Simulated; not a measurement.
**CrTe: exchange against strain, a fit and a prediction**

How does one exchange coupling of CrTe follow strain? One row of the series is withheld as a test of the fit.

Method: PBEsol with U = 3.5 eV on Cr d; plane-wave spin-polarised DFT, collinear, PAW, exchange couplings from one run's states; PAW set soft_1.

## Step 1: The starting structure

It takes space group P6_3/mmc (No. 194, hexagonal). Conventional cell: a = 3.981 Å, b = 3.981 Å, c = 6.211 Å, α = 90.00°, β = 90.00°, γ = 120.00°. Nearest to Cr lie 6 Te at 2.77 Å and 2 Cr at 3.11 Å. Te has 6 Cr at 2.77 Å nearest. Farther neighbours and most contacts between anions are not listed.

## Step 2: The reference run

File input.yaml:

```yaml
crystal:
  lattice:
    - [3.981, 0.0, 0.0]
    - [-1.9905, 3.4476471325, 0.0]
    - [0.0, 0.0, 6.211]
  atoms:
    - { symbol: Cr, position: [0.0, 0.0, 0.0], spin: 3.9 }
    - { symbol: Cr, position: [0.0, 0.0, 0.5], spin: 3.9 }
    - { symbol: Te, position: [0.3333333333, 0.6666666667, 0.25] }
    - { symbol: Te, position: [0.6666666667, 0.3333333333, 0.75] }
magnetization:
  spin_polarized: true
kpoints:
  mp_grid: { grid: [8, 8, 6] }
  band_path:
    path:
      - [0.0, 0.0, 0.0]
      - [0.5, 0.0, 0.0]
      - [0.3333333333, 0.3333333333, 0.0]
      - [0.0, 0.0, 0.0]
      - [0.0, 0.0, 0.5]
      - [0.5, 0.0, 0.5]
      - [0.3333333333, 0.3333333333, 0.5]
    npoints: 11
hamiltonian:
  xc: pbesol
  hubbard:
    sites: [{ species: Cr, l: d, u_eff: 3.5, starting_ns: occupation_matrices }]
    projectors: ortho-atomic
  pseudopotentials: { kind: paw, paw: { folder: soft_1 }, xc_functional: pbe }
scf:
  occupations: { method: fermi_dirac, width: 0.05 }
  lower_state_search: "off"
output:
  write_bands: true
  eigenstates:
    nscf_kmesh: { grid: [8, 8, 6] }
    top_band: c60
    exchange_couplings: { magnetic: [{ species: Cr }] }
checkpoint:
  read: ground.run
```

On the command line:

```bash
> dft run input.yaml --threads 4 --pin off --max-ram 8192MiB --backend cpu --events-out ev --progress --plain --runs-dir out
```

Numbers of over 12 decimals in the logs are rounded to 6 here.

The program printed:

```text
[...]
k-point 1 ↑: bands = [... 26 lower, 9.6905, 9.6905, 10.5006, 10.5006, 11.5604, 12.2955, 12.5779, 12.5779, ... 7 higher]
  k-point 2 ↑: bands = [... 26 lower, 9.6396, 9.6396, 10.1398, 10.1398, 11.1722, 11.3398, 13.2553, 13.2553, ... 7 higher]
  k-point 39 ↓: bands = [... 26 lower, 15.5422, 15.5422, 16.2597, 16.2597, 16.7478, 16.7478, 17.0269, 17.0269, ... 7 higher]
Occupation matrices written to <dir>
[key lines of the parts left out:]
SCF converged after 10 iterations
Magnetization: 8.0000 μB (34.0000 up, 26.0000 down)
Free energy (F): -20498.404612 eV
Fermi energy:    13.000907 eV
```

Elapsed: 71 s, on 4 threads of AMD EPYC 9R45, shared host; peak memory 1.8 GiB.

The state is ferromagnetic, the couplings are taken by the formula for constrained moments, and E = −Σ J_ij e_i·e_j over ordered pairs of unit vectors. The series follows the Cr–Cr pairs at 3.11 Å that are the strongest in this run. The other runs scale the cell and the atoms with it by 1 + ε, without relaxing, and converge the same order anew.

## Step 3: The series

| strain ε (%) | J (meV) | mean-field temperature (K) | largest moment (μB) | cheapest rotation on the mesh | gap |
| --- | --- | --- | --- | --- | --- |
| -4 | -28.69 | 559 | 3.72 | negative | none |
| -2 | -19.3 | 634 | 3.79 | not negative | none |
| -1 | -15.85 | 722 | 3.83 | not negative | none |
| 0 | -13.06 | 787 | 3.86 | not negative | none |
| +1 | -10.77 | 834 | 3.90 | not negative | none |
| +2 | ? | ? | ? | ? | ? |
| +4 | -6.087 | 899 | 3.99 | not negative | none |

The cheapest rotation is the lowest energy of a small turn of the moments; a negative one marks a state that is not the lowest by its couplings. Wanted: J at strain ε = +2 %.

## Step 4: The fit

J is a net of several terms, and no law is assured; as a first guess try a power of the distance, |J| ∝ d^(−n), a straight line of ln|J| against ln(1 + ε): ln|J| = a + b ln(1 + ε), with n = −b.

| x = ln(1 + ε) | y = ln\|J\| | x − x̄ | y − ȳ | fit |
| --- | --- | --- | --- | --- |
| -0.04082 | 3.357 | -0.0372 | 0.718 | 3.359 |
| -0.02020 | 2.960 | -0.0166 | 0.321 | 2.959 |
| -0.01005 | 2.763 | -0.00640 | 0.124 | 2.763 |
| 0 | 2.570 | 0.00365 | -0.0692 | 2.568 |
| 0.009950 | 2.377 | 0.0136 | -0.262 | 2.375 |
| 0.03922 | 1.806 | 0.0429 | -0.833 | 1.808 |

With x̄ = -0.003651 and ȳ = 2.639, least squares gives b = Σ(x − x̄)(y − ȳ)/Σ(x − x̄)² = -19.37 and a = ȳ − b x̄ = 2.568. At x = 0.01980 the line gives y = 2.184, so J = -8.89 meV.

## Step 5: Summary of results

| Item | Value |
| --- | --- |
| J predicted by the fit | -8.89 meV |
| J of the withheld run | -8.90 meV |
| mean-field temperature of the withheld run | 866 K |
| largest moment of the withheld run | 3.93 μB |
| its cheapest rotation and gap | not negative, none |

In words: The fit predicts -8.89 meV, and the withheld run gave -8.90 meV: a miss of under 1 %. The line holds the rows used within 1 % of J. In 1 of the 7 runs the program gave no Tyablikov temperature (state not lowest). At +4 another pair is stronger than the one followed. Where the cheapest rotation is negative the state is not the lowest by its own couplings, or nearly so, and the mean-field temperature can be that of another order; the fit is made on J alone.

Caveats: Computed site moments are counted inside spheres whose size follows the cell. Atoms were strained with the cell and not relaxed. Temperatures are mean-field values for classical spins, which lie above the model's own transition. Against total energies, these couplings put the other orders at 109 meV («antiferro q=(0,0,1/2) +−+−», self-consistent 137), 105 meV («antiferro q=(0,1/2,1/2) +−+−», self-consistent 150), 159 meV («antiferro q=(0,1/2,0) +−+−», self-consistent 204) and 113 meV («antiferro +−», self-consistent 280) a magnetic atom above «ferro ++» (free energies at a smearing of 0.05 eV; pairs out to 11.6 Å, the last 1 Å of which moves the sums by up to 3.2 meV; q in fractions of the reciprocal vectors of the smallest cell). The cell is a database entry; whether it is the phase that this substance takes at low temperature was not checked, so the results belong to this structure alone. The program's own search for lower states was off in the run that this rests on. This state has no gap, for one spin at least. Whether the real crystal is a metal was not checked: correlation or a distortion that this level or cell lacks can open a gap in such compounds, and a U can create order in a metal.

[Logs and program files are shortened in this print: banners, set-up blocks, solver, clock and traceback lines can be left out without a mark of their own.]

[Logs are printed without paths, hosts, clocks, repeated set-up lines and the standing remarks that a program may print on its own settings, such as how far it seeks lower states.]

[Hosts, paths, dates, database ids (printed as entryN), source tags and the programs' standing remarks are cut or masked in the printed files.]

[Where a cell is said to come from a database of computed structures, the database is the Materials Project.]
